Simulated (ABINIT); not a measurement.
Cl (Cmce), treated twice.

The structure is orthorhombic, space group Cmce (No. 64). Conventional cell: a = 6.290 Å, b = 4.500 Å, c = 8.210 Å, α = 90.00°, β = 90.00°, γ = 90.00°. Nearest to Cl lie 1 Cl at 2.02 Å.

```xyz
4
Lattice="3.1450 -2.2500 0.0000 3.1450 2.2500 0.0000 0.0000 0.0000 8.2100" Properties=species:S:1:pos:R:3 pbc="T T T"
Cl    3.1450   -1.6650    0.8210
Cl    3.1450   -0.5850    4.9260
Cl    3.1450    1.6650    7.3890
Cl    3.1450    0.5850    3.2840
```

The cell and positions come from the Crystallography Open Database and are kept as given unless a step says otherwise.

The first (ABINIT, G0W0 on PBE, norm-conserving files, 4×4×2 mesh, 155 bands, screening to 130.6 eV, Godby-Needs plasmon pole) moved the gap on the mesh from 2.47 eV to 5.63 eV.

**Question.** What gap does the second give (ABINIT, evGW0 on PBE, norm-conserving files, 4×4×2 mesh, 155 bands, screening to 130.6 eV, Godby-Needs plasmon pole, carried to self-consistency)?

5.98 eV, that is +0.35 eV from the first. Updating the levels in G widens the gap a little.

The 4×4×2 mesh is coarse for this cell, which bears on the long-range parts of exchange and screening.

Wall times in the study that this comes from, which may hold more runs than are used here (ABINIT, PBE, Cl, 4 atoms, cutoff 25 Ha), all on 4 MPI ranks of Arm Neoverse V1, shared host:

| run | k-mesh | bands | screening cutoff | frequencies | runs | wall time |
| --- | --- | --- | --- | --- | --- | --- |
| SCF | 6×6×4 | – | – | – | 1 | 32 s |
| states at fixed density | 4×4×2 | 163 | – | – | 1 | 4.3 min |
| screening | 4×4×2 | 155 | 4.8 Ha | plasmon pole | 1 | 2.4 min |
| G0W0 self-energy | 4×4×2 | 155 | 4.8 Ha | plasmon pole | 1 | 36 s |
| evGW0 self-energy, one cycle | 4×4×2 | 155 | 4.8 Ha | plasmon pole | 4 | 21 to 22 min each |

Each time is that of one step. Some steps read the files of earlier runs, which need not all be listed here.

[Paths, hosts, dates, memory and timing lines, banners, echoed tables and standing remarks are left out of the program output.]

[Logs are printed without paths, hosts, clocks, repeated set-up lines and the standing remarks that a program may print on its own settings, such as how far it seeks lower states.]

[Runs of the session that timed out or met a known fault of the program may be left out.]

[Hosts, paths, dates, database ids (printed as entryN), source tags and the programs' standing remarks are cut or masked in the printed files.]

[G0W0 gaps are taken among the corrected bands and points alone; a level outside them can change the order at an edge.]

[Where the unnamed code stands beside ABINIT at settings called matched, ABINIT's density can come from a denser mesh and the files from another edition; pairs whose starting gaps differed by over 0.03 eV were left out, so agreement reads better than it is.]
